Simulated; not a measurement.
## LiTaF6 (R-3): H_i (bond centre, by F), q = −1

Aim: the structure, spin and electronic states of H_i (bond centre, by F) in LiTaF6 (R-3) with charge −1. The model is a cell of 64 host atoms with 1 H put in.

Calculated with an electronic-structure code; plane-wave PAW DFT, PBEsol; relaxation and single points of a defect supercell at fixed charge in a uniform background.

In doubt: warnings of the run leave room for a lower electronic state, so energies may not be the lowest and differences between runs may mislead.

### 1. The structure

The cell holds 65 atoms: 8 Li, 8 Ta, 48 F and 1 H. Its edges and angles: a = 11.134 Å, b = 11.134 Å, c = 11.134 Å, α = 60.0°, β = 60.0°, γ = 60.0°. It derives from LiTaF6 (space group R-3). Nearest the centre at fractional (0.439, 0.535, 0.588): H65 at 0.00 Å, F31 at 0.98 Å, Ta58 at 1.01 Å, F13 at 1.97 Å, F46 at 1.98 Å, F19 at 2.32 Å, F56 at 2.33 Å, F36 at 2.89 Å. The cell carries charge −1.

Known beforehand: the electronic dielectric constant, 2.05, and the static one, 6.02, from a response run on this crystal (DFPT, PBEsol) at that run's own cell.

The cell's shortest repeat is 11.1 Å.

### 2. Geometry, PBEsol

Each atom starts 0.05 Å or so off its site in a random direction. Forces are taken at one point at (¼, ¼, ¼). The cell holds 1 electron more than the neutral one, with a uniform background that keeps it neutral on the whole.

A first try with fixed occupations did not converge (80 cycles in all, 56 s). This run has a Fermi–Dirac width of 0.01 eV.

Input file qm1.relax_smeared/input.yaml:

```yaml
crystal:
  lattice:
    - [5.56337654, 3.21201698, 9.09339948]
    - [-5.56337654, 3.21201698, 9.09339948]
    - [0.0, -6.42403385, 9.09339952]
  atoms:
    - { symbol: Li, position: [0.25, 0.25, 0.25] }
    - { symbol: Ta, position: [0.0, 0.0, 0.0] }
    - { symbol: F, position: [0.37582076, 0.12111146, 0.38199118] }
    - { symbol: F, position: [0.12111146, 0.38199118, 0.37582076] }
    - { symbol: F, position: [0.38199118, 0.37582076, 0.12111146] }
    - { symbol: F, position: [0.12417924, 0.37888854, 0.11800882] }
    - { symbol: F, position: [0.37888854, 0.11800882, 0.12417924] }
    - { symbol: F, position: [0.11800882, 0.12417924, 0.37888854] }
    - { symbol: Li, position: [0.25, 0.25, 0.75] }
    - { symbol: Ta, position: [0.0, 0.0, 0.5] }
    - { symbol: F, position: [0.37582076, 0.12111146, 0.88199118] }
    - { symbol: F, position: [0.12111146, 0.38199118, 0.87582076] }
    - { symbol: F, position: [0.38199118, 0.37582076, 0.62111146] }
    - { symbol: F, position: [0.12417924, 0.37888854, 0.61800882] }
    - { symbol: F, position: [0.37888854, 0.11800882, 0.62417924] }
    - { symbol: F, position: [0.11800882, 0.12417924, 0.87888854] }
    - { symbol: Li, position: [0.25, 0.75, 0.25] }
    - { symbol: Ta, position: [0.0, 0.5, 0.0] }
    - { symbol: F, position: [0.37582076, 0.62111146, 0.38199118] }
    - { symbol: F, position: [0.12111146, 0.88199118, 0.37582076] }
    - { symbol: F, position: [0.38199118, 0.87582076, 0.12111146] }
    - { symbol: F, position: [0.12417924, 0.87888854, 0.11800882] }
    - { symbol: F, position: [0.37888854, 0.61800882, 0.12417924] }
    - { symbol: F, position: [0.11800882, 0.62417924, 0.37888854] }
    - { symbol: Li, position: [0.25, 0.75, 0.75] }
    - { symbol: Ta, position: [0.0, 0.5, 0.5] }
    - { symbol: F, position: [0.37582076, 0.62111146, 0.88199118] }
    - { symbol: F, position: [0.12111146, 0.88199118, 0.87582076] }
    - { symbol: F, position: [0.38199118, 0.87582076, 0.62111146] }
    - { symbol: F, position: [0.12417924, 0.87888854, 0.61800882] }
    - { symbol: F, position: [0.37888854, 0.61800882, 0.62417924] }
    - { symbol: F, position: [0.11800882, 0.62417924, 0.87888854] }
    - { symbol: Li, position: [0.75, 0.25, 0.25] }
    - { symbol: Ta, position: [0.5, 0.0, 0.0] }
    - { symbol: F, position: [0.87582076, 0.12111146, 0.38199118] }
    - { symbol: F, position: [0.62111146, 0.38199118, 0.37582076] }
    - { symbol: F, position: [0.88199118, 0.37582076, 0.12111146] }
    - { symbol: F, position: [0.62417924, 0.37888854, 0.11800882] }
    - { symbol: F, position: [0.87888854, 0.11800882, 0.12417924] }
    - { symbol: F, position: [0.61800882, 0.12417924, 0.37888854] }
    - { symbol: Li, position: [0.75, 0.25, 0.75] }
    - { symbol: Ta, position: [0.5, 0.0, 0.5] }
    - { symbol: F, position: [0.87582076, 0.12111146, 0.88199118] }
    - { symbol: F, position: [0.62111146, 0.38199118, 0.87582076] }
    - { symbol: F, position: [0.88199118, 0.37582076, 0.62111146] }
    - { symbol: F, position: [0.62417924, 0.37888854, 0.61800882] }
    - { symbol: F, position: [0.87888854, 0.11800882, 0.62417924] }
    - { symbol: F, position: [0.61800882, 0.12417924, 0.87888854] }
    - { symbol: Li, position: [0.75, 0.75, 0.25] }
    - { symbol: Ta, position: [0.5, 0.5, 0.0] }
    - { symbol: F, position: [0.87582076, 0.62111146, 0.38199118] }
    - { symbol: F, position: [0.62111146, 0.88199118, 0.37582076] }
    - { symbol: F, position: [0.88199118, 0.87582076, 0.12111146] }
    - { symbol: F, position: [0.62417924, 0.87888854, 0.11800882] }
    - { symbol: F, position: [0.87888854, 0.61800882, 0.12417924] }
    - { symbol: F, position: [0.61800882, 0.62417924, 0.37888854] }
    - { symbol: Li, position: [0.75, 0.75, 0.75] }
    - { symbol: Ta, position: [0.5, 0.5, 0.5] }
    - { symbol: F, position: [0.87582076, 0.62111146, 0.88199118] }
    - { symbol: F, position: [0.62111146, 0.88199118, 0.87582076] }
    - { symbol: F, position: [0.88199118, 0.87582076, 0.62111146] }
    - { symbol: F, position: [0.62417924, 0.87888854, 0.61800882] }
    - { symbol: F, position: [0.87888854, 0.61800882, 0.62417924] }
    - { symbol: F, position: [0.61800882, 0.62417924, 0.87888854] }
    - { symbol: H, position: [0.438652, 0.534757, 0.587582] }
  host:
    repeats: [2, 2, 2]
    atoms:
      - { symbol: Li, position: [0.5, 0.5, 0.5] }
      - { symbol: Ta, position: [0.0, 0.0, 0.0] }
      # ... 6 more atoms of the perfect host
total_charge: -1
basis:
  ecutwfc: 420
  xc_grid: 2
hamiltonian:
  xc: pbesol
kpoints:
  mp_grid: { grid: [1, 1, 1], shift: [0.25, 0.25, 0.25] }
scf:
  occupations: { method: fermi_dirac, width: 0.01 }
  max_iter: 80
output:
  forces: true
  charged_corrections:
    epsilon: 2.05
    static_epsilon: 6.02
    defect_position: [0.438652, 0.534757, 0.587582]
relax:
  f_tol: 0.02
  max_steps: 80
  random_displacement: { amplitude: 0.05, seed: 8859 }
checkpoint:
  write: "../qm1.relax_smeared.run"
  compress: false
  write_wavefunctions: true
  write_every: 100000
```

Launch:

```
dft run input.yaml --threads 4 --pin off --max-ram 7536MiB --backend cpu --events-out ev --progress --plain --runs-dir out
```

Numbers of over 12 decimals in the logs are rounded to 6 here.

Log:

```text
[... repeated set-up lines and file paths are left out, and long positions are rounded to six places ...]
Engine: dft, aarch64-unknown-linux-gnu
Pseudopotentials: kind: paw
Pseudopotential: Li, paw, valence charge 3, recommended cutoff 420 eV (normal), Li.paw
Pseudopotential: Ta, paw, valence charge 13, recommended cutoff 420 eV (normal), Ta.paw
Pseudopotential: F, paw, valence charge 7, recommended cutoff 420 eV (normal), F.paw
Pseudopotential: H, paw, valence charge 1, recommended cutoff 420 eV (normal), H.paw
Functional definition: PBEsol
  exchange = pbesol_x
  correlation = pbesol_c
Crystal: 65 atoms, lattice volume = 974.976 Å³
Basis set: ecut = 420 eV, 19063 PW (Γ), exchange–correlation on 150×150×150 points (8 copies of the dense FFT grid, shifted against one another)
Bands: 298, of which v1, the nominal top of the filled ones, is band 233 counted from 1 (232 counted from 0)
Symmetry: 1 space group operations
k-points: 1
Non-local potential: Li, projectors of the file, l = 0: 3, l = 1: 2, l = 2: 1
Non-local potential: Ta, projectors of the file, l = 0: 3, l = 1: 2, l = 2: 2, l = 3: 1
Non-local potential: F, projectors of the file, l = 0: 2, l = 1: 2, l = 2: 1
Non-local potential: H, projectors of the file, l = 0: 2, l = 1: 1
PAW form: soft (Blöchl's): semilocal exchange-correlation on the pseudo side does not see the compensation charge
PAW frozen core: Ta, regenerated for the run's functional, and the local potential with it (the file was generated under x = pbe(κ = 0.804, μ = 0.219515), c = pbe(β = 0.066725))
PAW frozen core: F, regenerated for the run's functional, and the local potential with it (the file was generated under x = pbe(κ = 0.804, μ = 0.219515), c = pbe(β = 0.066725))
PAW one-centre angular grid: Li, 110 points (default); XC on 64 Gauss nodes
PAW one-centre angular grid: Ta, 590 points (default); XC on 64 Gauss nodes
PAW one-centre angular grid: F, 110 points (default); XC on 64 Gauss nodes
PAW one-centre angular grid: H, 110 points (default); XC on 64 Gauss nodes
Initial density: superposition of atomic densities (neutral atoms scaled as one to the charged cell's electrons: chi_scale 0, normalization atom), corrected by the library's trained network
Initial wavefunctions: pseudopotential atomic-orbital guess
Functional: x = pbesol(κ = 0.804, μ = 0.123457), c = pbesol(β = 0.046)
SCF iter   1: F=—  HF=-118568.764040 eV  |F-HF|=—  |Δ(HF+E_count)|=         —  Δρ=2.68e-2  dr2=8.78e0  ethr=1.77e-3  ⟨swp⟩=6.0  Hψ=1045  notcnv=0  defer=44
preconditioner: auto → Resta (q_TF=auto, 2.412 Å⁻¹)  ε∞=3.3  [insulator: Δε(μ)=1.284 eV  Ē_g=15.497 eV  σ=0.010 eV  W_gap=1.00  n_scr=258 (ndim 8)  ℏωp=23.3 eV  f_vac=0.283  D(μ)=0.00/eV (n_scr^D=0)  ε∞_Penn≈3.3]
SCF iter   2: F=—  HF=-118566.291079 eV  |F-HF|=—  |Δ(HF+E_count)|=    2.47e0  Δρ=9.85e-3  dr2=1.44e0  ethr=1.77e-3  ⟨swp⟩=2.0  Hψ=565  notcnv=0  defer=45
SCF iter   3: F=—  HF=-118567.123670 eV  |F-HF|=—  |Δ(HF+E_count)|=   8.33e-1  Δρ=2.70e-2  dr2=1.72e1  ethr=3.10e-4  ⟨swp⟩=3.0  Hψ=512  notcnv=0  defer=44  recentre
SCF iter   4: F=—  HF=-118566.211612 eV  |F-HF|=—  |Δ(HF+E_count)|=   9.12e-1  Δρ=7.11e-3  dr2=1.32e0  ethr=3.10e-4  ⟨swp⟩=3.0  Hψ=523  notcnv=0  defer=41
SCF iter   5: F=—  HF=-118566.626347 eV  |F-HF|=—  |Δ(HF+E_count)|=   4.15e-1  Δρ=2.47e-2  dr2=1.40e1  ethr=2.84e-4  ⟨swp⟩=2.0  Hψ=426  notcnv=0  defer=41  recentre
SCF iter   6: F=—  HF=-118566.342410 eV  |F-HF|=—  |Δ(HF+E_count)|=   2.84e-1  Δρ=2.22e-2  dr2=1.19e1  ethr=2.84e-4  ⟨swp⟩=2.0  Hψ=348  notcnv=0  defer=41
SCF iter   7: F=—  HF=-118566.127158 eV  |F-HF|=—  |Δ(HF+E_count)|=   2.15e-1  Δρ=4.92e-3  dr2=6.60e-1  ethr=2.84e-4  ⟨swp⟩=3.0  Hψ=283  notcnv=0  defer=41
SCF iter   8: F=—  HF=-118566.091547 eV  |F-HF|=—  |Δ(HF+E_count)|=   3.56e-2  Δρ=5.38e-3  dr2=7.50e-1  ethr=1.42e-4  ⟨swp⟩=2.0  Hψ=362  notcnv=0  defer=41
SCF iter   9: F=—  HF=-118566.091879 eV  |F-HF|=—  |Δ(HF+E_count)|=   3.33e-4  Δρ=1.29e-2  dr2=4.20e0  ethr=1.42e-4  ⟨swp⟩=2.0  Hψ=258  notcnv=0  defer=41  recentre
SCF iter  10: F=—  HF=-118566.138345 eV  |F-HF|=—  |Δ(HF+E_count)|=   4.65e-2  Δρ=6.94e-3  dr2=1.15e0  ethr=1.42e-4  ⟨swp⟩=2.0  Hψ=279  notcnv=0  defer=41
SCF iter  11: F=—  HF=-118566.121757 eV  |F-HF|=—  |Δ(HF+E_count)|=   1.66e-2  Δρ=8.66e-3  dr2=1.94e0  ethr=1.42e-4  ⟨swp⟩=1.0  Hψ=343  notcnv=0  defer=41
SCF iter  12: F=—  HF=-118566.108222 eV  |F-HF|=—  |Δ(HF+E_count)|=   1.35e-2  Δρ=6.50e-3  dr2=1.03e0  ethr=1.42e-4  ⟨swp⟩=1.0  Hψ=257  notcnv=0  defer=41
SCF iter  13: F=—  HF=-118566.065133 eV  |F-HF|=—  |Δ(HF+E_count)|=   4.31e-2  Δρ=5.24e-3  dr2=6.71e-1  ethr=1.42e-4  ⟨swp⟩=1.0  Hψ=257  notcnv=0  defer=41
SCF iter  14: F=—  HF=-118566.166260 eV  |F-HF|=—  |Δ(HF+E_count)|=   1.01e-1  Δρ=2.64e-2  dr2=2.04e1  ethr=1.42e-4  ⟨swp⟩=2.0  Hψ=258  notcnv=0  defer=41  recentre
SCF iter  15: F=—  HF=-118566.039936 eV  |F-HF|=—  |Δ(HF+E_count)|=   1.26e-1  Δρ=1.70e-3  dr2=6.52e-2  ethr=1.42e-4  ⟨swp⟩=1.0  Hψ=343  notcnv=0  defer=41
SCF iter  16: F=—  HF=-118566.268287 eV  |F-HF|=—  |Δ(HF+E_count)|=   2.28e-1  Δρ=2.57e-2  dr2=1.99e1  ethr=1.40e-5  ⟨swp⟩=3.0  Hψ=440  notcnv=0  defer=41
SCF iter  17: F=—  HF=-118566.077550 eV  |F-HF|=—  |Δ(HF+E_count)|=   1.91e-1  Δρ=1.87e-2  dr2=8.85e0  ethr=1.40e-5  ⟨swp⟩=3.0  Hψ=528  notcnv=0  defer=41
SCF iter  18: F=—  HF=-118566.038519 eV  |F-HF|=—  |Δ(HF+E_count)|=   3.90e-2  Δρ=2.46e-3  dr2=1.10e-1  ethr=1.40e-5  ⟨swp⟩=2.0  Hψ=275  notcnv=0  defer=41
SCF iter  19: F=—  HF=-118566.046103 eV  |F-HF|=—  |Δ(HF+E_count)|=   7.58e-3  Δρ=1.07e-2  dr2=3.12e0  ethr=1.40e-5  ⟨swp⟩=1.0  Hψ=343  notcnv=0  defer=41  recentre
SCF iter  20: F=—  HF=-118566.045255 eV  |F-HF|=—  |Δ(HF+E_count)|=   8.48e-4  Δρ=3.61e-3  dr2=3.25e-1  ethr=1.40e-5  ⟨swp⟩=3.0  Hψ=418  notcnv=0  defer=41
SCF iter  21: F=—  HF=-118566.040647 eV  |F-HF|=—  |Δ(HF+E_count)|=   4.61e-3  Δρ=3.55e-3  dr2=3.41e-1  ethr=1.40e-5  ⟨swp⟩=2.0  Hψ=276  notcnv=0  defer=41
SCF iter  22: F=—  HF=-118566.036050 eV  |F-HF|=—  |Δ(HF+E_count)|=   4.60e-3  Δρ=4.32e-3  dr2=4.62e-1  ethr=1.40e-5  ⟨swp⟩=2.0  Hψ=275  notcnv=0  defer=41
SCF iter  23: F=—  HF=-118566.036787 eV  |F-HF|=—  |Δ(HF+E_count)|=   7.37e-4  Δρ=1.88e-3  dr2=9.38e-2  ethr=1.40e-5  ⟨swp⟩=2.0  Hψ=274  notcnv=0  defer=41
SCF iter  24: F=—  HF=-118566.032905 eV  |F-HF|=—  |Δ(HF+E_count)|=   3.88e-3  Δρ=1.10e-3  dr2=3.22e-2  ethr=1.40e-5  ⟨swp⟩=2.0  Hψ=275  notcnv=0  defer=41
SCF iter  25: F=—  HF=-118566.035224 eV  |F-HF|=—  |Δ(HF+E_count)|=   2.32e-3  Δρ=3.24e-3  dr2=2.85e-1  ethr=6.91e-6  ⟨swp⟩=1.0  Hψ=343  notcnv=0  defer=41  recentre
[...]
relax step   5: F+E_penalty+E_count = -118579.47410752 eV  Δ(F+E_penalty+E_count) = -1.029e0 eV  max|allowed force component| = 2.465e0 eV/Å  Δτ_max = 0.1950 Å  (10 SCF iters, accepted)
relax step   6: F+E_penalty+E_count = -118580.17760521 eV  Δ(F+E_penalty+E_count) = -7.035e-1 eV  max|allowed force component| = 1.283e0 eV/Å  Δτ_max = 0.1912 Å  (10 SCF iters, accepted)
relax step   7: F+E_penalty+E_count = -118580.85459662 eV  Δ(F+E_penalty+E_count) = -6.770e-1 eV  max|allowed force component| = 9.475e-1 eV/Å  Δτ_max = 0.2000 Å  (10 SCF iters, accepted)
relax step   8: F+E_penalty+E_count = -118581.08932214 eV  Δ(F+E_penalty+E_count) = -2.347e-1 eV  max|allowed force component| = 4.769e-1 eV/Å  Δτ_max = 0.1698 Å  (10 SCF iters, accepted)
relax step   9: F+E_penalty+E_count = -118581.11778165 eV  Δ(F+E_penalty+E_count) = -2.846e-2 eV  max|allowed force component| = 6.714e-2 eV/Å  Δτ_max = 0.2000 Å  (9 SCF iters, accepted)
relax step  10: F+E_penalty+E_count = -118581.12840373 eV  Δ(F+E_penalty+E_count) = -1.062e-2 eV  max|allowed force component| = 2.155e-2 eV/Å  Δτ_max = 0.0523 Å  (8 SCF iters, accepted)
relax step  11: F+E_penalty+E_count = -118581.12988482 eV  Δ(F+E_penalty+E_count) = -1.481e-3 eV  max|allowed force component| = 2.072e-2 eV/Å  Δτ_max = 0.0256 Å  (7 SCF iters, accepted)
relax step  12: F+E_penalty+E_count = -118581.13048209 eV  Δ(F+E_penalty+E_count) = -5.973e-4 eV  max|allowed force component| = 1.808e-2 eV/Å  Δτ_max = 0.0177 Å  (6 SCF iters, accepted)
relax step  13: F+E_penalty+E_count = -118581.13127503 eV  Δ(F+E_penalty+E_count) = -7.929e-4 eV  max|allowed force component| = 1.774e-2 eV/Å  Δτ_max = 0.0330 Å  (7 SCF iters, accepted)
relax step  14: F+E_penalty+E_count = -118581.13181006 eV  Δ(F+E_penalty+E_count) = -5.350e-4 eV  max|allowed force component| = 2.590e-2 eV/Å  Δτ_max = 0.0350 Å  (7 SCF iters, accepted)
relax step  15: F+E_penalty+E_count = -118581.13227663 eV  Δ(F+E_penalty+E_count) = -4.666e-4 eV  max|allowed force component| = 2.100e-2 eV/Å  Δτ_max = 0.0246 Å  (7 SCF iters, accepted)
relax step  16: F+E_penalty+E_count = -118581.13274407 eV  Δ(F+E_penalty+E_count) = -4.674e-4 eV  max|allowed force component| = 3.005e-2 eV/Å  Δτ_max = 0.0100 Å  (6 SCF iters, accepted)
relax step  17: F+E_penalty+E_count = -118581.13340449 eV  Δ(F+E_penalty+E_count) = -6.604e-4 eV  max|allowed force component| = 5.191e-3 eV/Å  Δτ_max = 0.0206 Å  (7 SCF iters, accepted)
SCF iter   1: F=—  HF=-118581.132008 eV  |F-HF|=—  |Δ(HF+E_count)|=         —  Δρ=2.19e-3  dr2=1.53e-2  ethr=3.80e-5  ⟨swp⟩=5.0  Hψ=790  notcnv=0  defer=42
SCF iter   2: F=—  HF=-118581.132062 eV  |F-HF|=—  |Δ(HF+E_count)|=   5.42e-5  Δρ=1.11e-3  dr2=3.97e-3  ethr=3.29e-6  ⟨swp⟩=2.0  Hψ=367  notcnv=0  defer=42
SCF iter   3: F=—  HF=-118581.132700 eV  |F-HF|=—  |Δ(HF+E_count)|=   6.38e-4  Δρ=3.34e-4  dr2=6.94e-4  ethr=8.52e-7  ⟨swp⟩=2.0  Hψ=474  notcnv=0  defer=42
SCF iter   4: F=—  HF=-118581.132540 eV  |F-HF|=—  |Δ(HF+E_count)|=   1.61e-4  Δρ=6.74e-5  dr2=3.52e-5  ethr=1.49e-7  ⟨swp⟩=2.0  Hψ=431  notcnv=0  defer=42
SCF iter   5: F=—  HF=-118581.133967 eV  |F-HF|=—  |Δ(HF+E_count)|=   1.43e-3  Δρ=1.79e-5  dr2=2.71e-6  ethr=7.56e-9  ⟨swp⟩=2.0  Hψ=481  notcnv=0  defer=42
SCF iter   6: F=—  HF=-118581.133969 eV  |F-HF|=—  |Δ(HF+E_count)|=   2.49e-6  Δρ=1.27e-5  dr2=1.10e-6  ethr=5.81e-10  ⟨swp⟩=2.0  Hψ=422  notcnv=0  defer=42
SCF iter   7: F=-118581.133969 eV  HF=-118581.133969 eV  |F-HF|=3.63e-8  |Δ(HF+E_count)|=   3.48e-8  Δρ=3.00e-6  dr2=9.25e-8  ethr=2.15e-11  ⟨swp⟩=3.0  Hψ=1052  notcnv=0
SCF 18 converged in 7 iterations: F = -118581.133969 eV  dr2 = 9.25e-8
relax step  18: F+E_penalty+E_count = -118581.13396905 eV  Δ(F+E_penalty+E_count) = -5.646e-4 eV  max|allowed force component| = 1.063e-2 eV/Å  Δτ_max = 0.0466 Å  (7 SCF iters, accepted)
NSCF: frozen V_eff on 1 k-points
the band table was solved once a step of the walk had ended and its energy, with any forces and stress, was formed, with the checks that follow a solve (1119 applications of the Hamiltonian). They found nothing against the state; [...]
SCF converged after 7 iterations
Free energy (F): -118581.133969 eV
Harris-Foulkes:  -118581.133969 eV  (|F-HF|=3.63e-8)
Internal energy: -118581.133969 eV  (E = F + TS)
E sigma→0 (E₀):  -118581.133969 eV
Fermi energy:    3.943389 eV
--- Per-component energies (eV) ---
  E_band       = -6026.068602
  E_kinetic    = 12956.377366
  E_local      = -47413.938466  (includes V_loc(G=0)·N_el)
  E_nonlocal   = 3413.748845
  E_hartree    = 17889.526418
  E_xc         = -5579.854575
  E_vxc        = -6585.723935  (∫ρ·V_xc dr)
  E_paw        = -75634.788839  (= ΣΔE_a)
  E_vpaw       = -4175.690806  (= ΣTr[D̂ρ^β])
  E_aug_tail   = 0.097388  (compensation charges beyond the density's cutoff)
  E_ewald      = -24216.048524
  E_core_change = 3.746418  (= ΣΔE_core)
  E_smearing   = -0.000000  (= −TS)
  E_closure    = 0.000000  (closes the sum)
  E_deformation_potential = -9.866032  (in the stress; not in F)
  Σ components = -118581.133969   (vs F -118581.133969, Δ=0.00e0)
--- Forces (eV/Å), atoms counted from 1 ---
  atom   1  Li     0.00299780    -0.00113660    -0.00147870
  atom   2  Ta     0.00908776     0.00378947    -0.00339140
  [... 10 atoms left out ...]
  atom  13  F      0.00057736    -0.00394827     0.00023713
  [... 5 atoms left out ...]
  atom  19  F      0.00082989    -0.00311758     0.00215957
  [... 5 atoms left out ...]
  atom  25  Li     0.00342664    -0.00089991    -0.00134299
  [... 5 atoms left out ...]
  atom  31  F     -0.00073990     0.00301494    -0.00138809
  atom  32  F     -0.00004334    -0.00128324    -0.00191008
  [... 3 atoms left out ...]
  atom  36  F     -0.00041303     0.00155837    -0.00070949
  [... 9 atoms left out ...]
  atom  46  F      0.00020835     0.00045361    -0.00095032
  [... 9 atoms left out ...]
  atom  56  F      0.00356711    -0.00485161    -0.00122713
  [... 1 atom left out ...]
  atom  58  Ta     0.00073708     0.00149824     0.00432274
  [... 6 atoms left out ...]
  atom  65  H     -0.00405918     0.00628720    -0.00427013
  max |Σ_I F_I| component: 4.70e-5 eV/Å
--- Charged-cell corrections in eV (Makov–Payne, q = -1.000 e, ε = 6.020) ---
  F (periodic)     = -118581.133969  (uncorrected; the corrections below are reported, never added to it)
  E_corr1          = +0.348364  (monopole, q²α_M/2εL)
  F Makov-Payne    = -118580.785605  (F + E_corr1; no measured alignment; for a localised charge, not one spread in a band: unchecked)
  no potential alignment in this run, which stands beside a crystal: run the host's input off dft write-host-input, and read the two finished runs by dft place-levels (neither reads a slab, a wire or a sheet, whose cell leaves a vacuum)
--- Band table (eV) ---
  k-point 0: bands = ["-67.2477", "-67.2476", "-67.2426", "-67.2132", [... 290 left out ...] "12.5704", "12.6855", "12.7018", "12.7955"]
--- Relaxed structure (18 steps of the walk, 18 accepted, 0 SCFs on fresh bases) ---
  F+E_penalty+E_count = -118581.13396905 eV   max|allowed force component| = 1.063e-2 eV/Å
  atoms:
    - { symbol: Li, position: [0.249668, 0.251761, 0.248941] }
    - { symbol: Ta, position: [-0.000694, 0.000335, 0.001548] }
    [... 10 atoms left out ...]
    - { symbol: F, position: [0.394167, 0.356349, 0.586059] }
    [... 5 atoms left out ...]
    - { symbol: F, position: [0.376520, 0.604688, 0.387167] }
    [... 5 atoms left out ...]
    - { symbol: Li, position: [0.254801, 0.748254, 0.739254] }
    [... 5 atoms left out ...]
    - { symbol: F, position: [0.354400, 0.661765, 0.590308] }
    - { symbol: F, position: [0.108793, 0.634447, 0.876740] }
    [... 3 atoms left out ...]
    - { symbol: F, position: [0.632331, 0.381144, 0.384304] }
    [... 9 atoms left out ...]
    - { symbol: F, position: [0.663346, 0.394581, 0.586040] }
    [... 9 atoms left out ...]
    - { symbol: F, position: [0.600467, 0.635151, 0.387292] }
    [... 1 atom left out ...]
    - { symbol: Ta, position: [0.491909, 0.493169, 0.522680] }
    [... 6 atoms left out ...]
    - { symbol: H, position: [0.428399, 0.425318, 0.718350] }
```

The job ended after 4.4 min (4 threads of Arm Neoverse V2, shared host; peak memory 1.9 GiB; 17 min of CPU time).

(Continued in part 2 of 2.)

[Logs are printed without paths, hosts, clocks, repeated set-up lines and the standing remarks that a program may print on its own settings, such as how far it seeks lower states.]

[Hosts, paths, dates, database ids (printed as entryN), source tags and the programs' standing remarks are cut or masked in the printed files.]

[A defect's name tells the site on which it was built; relaxed atoms can leave that site.]

[For some hosts the program warned that the k-mesh of the response run may be too coarse for force constants and the static dielectric constant; such warnings are not shown here.]
